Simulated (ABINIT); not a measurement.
# AlN (P6_3/mmc): G0W0 in ABINIT against the exchange cutoff, part 2 of 2

How does the gap of AlN (P6_3/mmc) converge in the exchange cutoff?

ABINIT 10.8.3; LDA and many-body steps on it, plane waves. Known limits of the many-body steps: not at the basis limit; coarse k mesh.

So far. Step 2 (Screening, 3×3×2 mesh, 24 bands, screening to 106.1 eV): Local fields lower ε∞ by 8 %. On a Γ-centred mesh this coarse the value itself is usually too large, while a short band sum pulls it down.

## 5. 14.4 Ha

Level of this step: G0W0 on LDA, plane waves, norm-conserving pseudopotentials (ABINIT).

The self-energy is evaluated for the states that the input lists, and the levels follow from it, in one-shot runs by the linearised quasiparticle equation.

Contents of run.abi:

```
acell 3*1.0 Angstrom
rprim 
  3.312115741816 -0.000000000004 0.000000000000
  -1.656057870905 2.868376372688 0.000000000000
  0.000000000000 0.000000000000 4.187563000000
ntypat 2
znucl 13 7
natom 4
typat 1 1 2 2
xred 
  0.333333333333 0.666666666667 0.750000000000
  0.666666666667 0.333333333333 0.250000000000
  0.333333333333 0.666666666667 0.250000000000
  0.666666666667 0.333333333333 0.750000000000
pp_dirpath "pseudos"
pseudos "Al.upf, N.upf"
ecut 36
ngkpt 3 3 2
nshiftk 1
shiftk 0 0 0
kptopt 1
chksymbreak 0
istwfk *1
occopt 1
irdwfk 1
optdriver 4
nband 24
gwcalctyp 0
ecutsigx 14.4
symsigma 1
nkptgw 1
kptgw 
  0.0000000000 0.0000000000 0.0000000000
bdgw 
  6 10
ecuteps 3.9
irdscr 1
ppmodel 1
indata_prefix "in"
outdata_prefix "out"
tmpdata_prefix "tmp"
```

Command:

```console
> OMP_NUM_THREADS=1 mpirun -n 4 abinit run.abi > log
```

What it wrote:

```text
.Version 10.8.3 of ABINIT. v10.8.2 released Aug 2026.

 Symmetries : space group P6_3/m m c (#194); Bravais hP (primitive hexag.)
[... echo of the input left out ...]
== DATASET  1 ==================================================================
-   mpi_nproc: 4, omp_nthreads: 1 (-1 if OMP is not activated)

--- !DatasetInfo
iteration_state: {dtset: 1, }
dimensions: {natom: 4, nkpt: 6, mband: 24, nsppol: 1, nspinor: 1, nspden: 1, mpw: 2794, }
cutoff_energies: {ecut:  36.0, pawecutdg:  -1.0, }
[...]
8   7.479 -17.371 -20.852   3.877   0.799  -0.251 -17.055   0.316   7.794
        9  10.777 -12.544  -7.612  -3.157   0.825  -0.212 -11.080   1.464  12.240
       10  11.740 -10.531  -5.314  -3.359   0.838  -0.193  -8.974   1.557  13.296

== END DATASET(S) ==============================================================
================================================================================

 -outvars: echo values of variables after computation  --------
           etotal      0.0000000000E+00
            nband          24
             nkpt           6
          spgroup         194
 [... the other variables as echoed above ...]

 Calculation completed.
```

Wall time 1.9 s (4 MPI ranks of Arm Neoverse V2, shared host); peak memory 0.09 GiB.

This step gave:

```yaml
g0w0_gap_on_the_points_computed: 4.446 eV
starting_gap_on_the_mesh: 3.298 eV
k_of_the_valence_top: 0, 0, 0
k_of_the_conduction_bottom: 0, 0, 0
least_direct_g0w0_gap_on_the_computed_points: 4.446 eV
```

The gap on the mesh goes from 3.30 eV to 4.45 eV, a correction of +1.15 eV.

## 6. 25.2 Ha

Edit run.abi of step 5 so:

```diff
@@ -28,3 +28,3 @@
 gwcalctyp 0
-ecutsigx 14.4
+ecutsigx 25.2
 symsigma 1
```

What it wrote:

```text
.Version 10.8.3 of ABINIT. v10.8.2 released Aug 2026.

 Symmetries : space group P6_3/m m c (#194); Bravais hP (primitive hexag.)
[... echo of the input left out ...]
== DATASET  1 ==================================================================
-   mpi_nproc: 4, omp_nthreads: 1 (-1 if OMP is not activated)

--- !DatasetInfo
iteration_state: {dtset: 1, }
dimensions: {natom: 4, nkpt: 6, mband: 24, nsppol: 1, nspinor: 1, nspden: 1, mpw: 2794, }
cutoff_energies: {ecut:  36.0, pawecutdg:  -1.0, }
[...]
8   7.479 -17.371 -20.908   3.877   0.799  -0.251 -17.099   0.271   7.750
        9  10.777 -12.544  -7.617  -3.157   0.825  -0.212 -11.084   1.460  12.236
       10  11.740 -10.531  -5.315  -3.359   0.838  -0.193  -8.975   1.556  13.295

== END DATASET(S) ==============================================================
================================================================================

 -outvars: echo values of variables after computation  --------
           etotal      0.0000000000E+00
            nband          24
             nkpt           6
          spgroup         194
 [... the other variables as echoed above ...]

 Calculation completed.
```

It took 1.9 s on 4 MPI ranks; peak memory 0.09 GiB; 7.4 s of CPU time.

This step gave:

```
G0W0 gap on the points computed              : 4.486 eV
starting gap on the mesh                     : 3.298 eV
k of the valence top                         : 0, 0, 0
k of the conduction bottom                   : 0, 0, 0
least direct G0W0 gap on the computed points : 4.486 eV
```

Against the run before, the gap moves by +0.040 eV.

## 7. 36 Ha

Edit run.abi of step 6 so:

```diff
@@ -28,3 +28,3 @@
 gwcalctyp 0
-ecutsigx 25.2
+ecutsigx 36
 symsigma 1
```

What it wrote:

```text
.Version 10.8.3 of ABINIT. v10.8.2 released Aug 2026.

 Symmetries : space group P6_3/m m c (#194); Bravais hP (primitive hexag.)
[... echo of the input left out ...]
== DATASET  1 ==================================================================
-   mpi_nproc: 4, omp_nthreads: 1 (-1 if OMP is not activated)

--- !DatasetInfo
iteration_state: {dtset: 1, }
dimensions: {natom: 4, nkpt: 6, mband: 24, nsppol: 1, nspinor: 1, nspden: 1, mpw: 2794, }
cutoff_energies: {ecut:  36.0, pawecutdg:  -1.0, }
[...]
8   7.479 -17.371 -20.916   3.877   0.799  -0.251 -17.106   0.265   7.744
        9  10.777 -12.544  -7.617  -3.157   0.825  -0.212 -11.085   1.459  12.236
       10  11.740 -10.531  -5.315  -3.359   0.838  -0.193  -8.975   1.556  13.295

== END DATASET(S) ==============================================================
================================================================================

 -outvars: echo values of variables after computation  --------
           etotal      0.0000000000E+00
            nband          24
             nkpt           6
          spgroup         194
 [... the other variables as echoed above ...]

 Calculation completed.
```

It took 2 s on 4 MPI ranks; peak memory 0.11 GiB; 7.6 s of CPU time.

Numbers from this step:

```
G0W0 gap on the points computed              : 4.492 eV
starting gap on the mesh                     : 3.298 eV
k of the valence top                         : 0, 0, 0
k of the conduction bottom                   : 0, 0, 0
least direct G0W0 gap on the computed points : 4.492 eV
```

Against the run before, the gap moves by +0.006 eV.

## 8. The runs together

Times are wall times on 4 MPI ranks of Arm Neoverse V2, shared host, good to a factor of about two. A run's time includes the screening step that it read.

| run | mesh | bands | screening cutoff (eV) | DFT gap (eV) | gap on the mesh (eV) | direct (eV) | ε∞ used | time |
| --- | --- | --- | --- | --- | --- | --- | --- | --- |
| 3.6 Ha | 3×3×2 | 24 | 106.1 | 3.298 | 4.047 | 4.047 | 4.82 | 4.3 s |
| 7.2 Ha | 3×3×2 | 24 | 106.1 | 3.298 | 4.261 | 4.261 | 4.82 | 4.4 s |
| 14.4 Ha | 3×3×2 | 24 | 106.1 | 3.298 | 4.446 | 4.446 | 4.82 | 4.4 s |
| 25.2 Ha | 3×3×2 | 24 | 106.1 | 3.298 | 4.486 | 4.486 | 4.82 | 4.4 s |
| 36 Ha | 3×3×2 | 24 | 106.1 | 3.298 | 4.492 | 4.492 | 4.82 | 4.4 s |

## 9. Results

```yaml
3p6_ha: 4.047 eV
7p2_ha: 4.261 eV
14p4_ha: 4.446 eV
25p2_ha: 4.486 eV
36_ha: 4.492 eV
known_limits: not at the basis limit; coarse k mesh
```

In words: The setting moved: exchange cutoff. From 3.6 Ha to 36 Ha the gap moves by +0.45 eV. It holds to 0.03 eV from 25.2 Ha on. Bands and screening cutoff are coupled, so a series along one setting does not show full convergence. Below the screening cutoff the correlation part is cut too. Bands and cutoff are finite, so the gap is not at the basis limit. The miss can reach some tenths of an eV and take either sign; the mesh is an error of its own. In the G0W0 runs levels were corrected at 1 k point alone, so a gap called «on the mesh» is the least over those, and an edge elsewhere would be missed. The 3×3×2 mesh is coarse for this cell, which bears on the long-range parts of exchange and screening.

[Paths, hosts, dates, memory and timing lines, banners, echoed tables and standing remarks are left out of the program output.]

[Logs are printed without paths, hosts, clocks, repeated set-up lines and the standing remarks that a program may print on its own settings, such as how far it seeks lower states.]

[Runs of the session that timed out or met a known fault of the program may be left out.]

[Hosts, paths, dates, database ids (printed as entryN), source tags and the programs' standing remarks are cut or masked in the printed files.]

[G0W0 gaps are taken among the corrected bands and points alone; a level outside them can change the order at an edge.]

[Where the unnamed code stands beside ABINIT at settings called matched, ABINIT's density can come from a denser mesh and the files from another edition; pairs whose starting gaps differed by over 0.03 eV were left out, so agreement reads better than it is.]
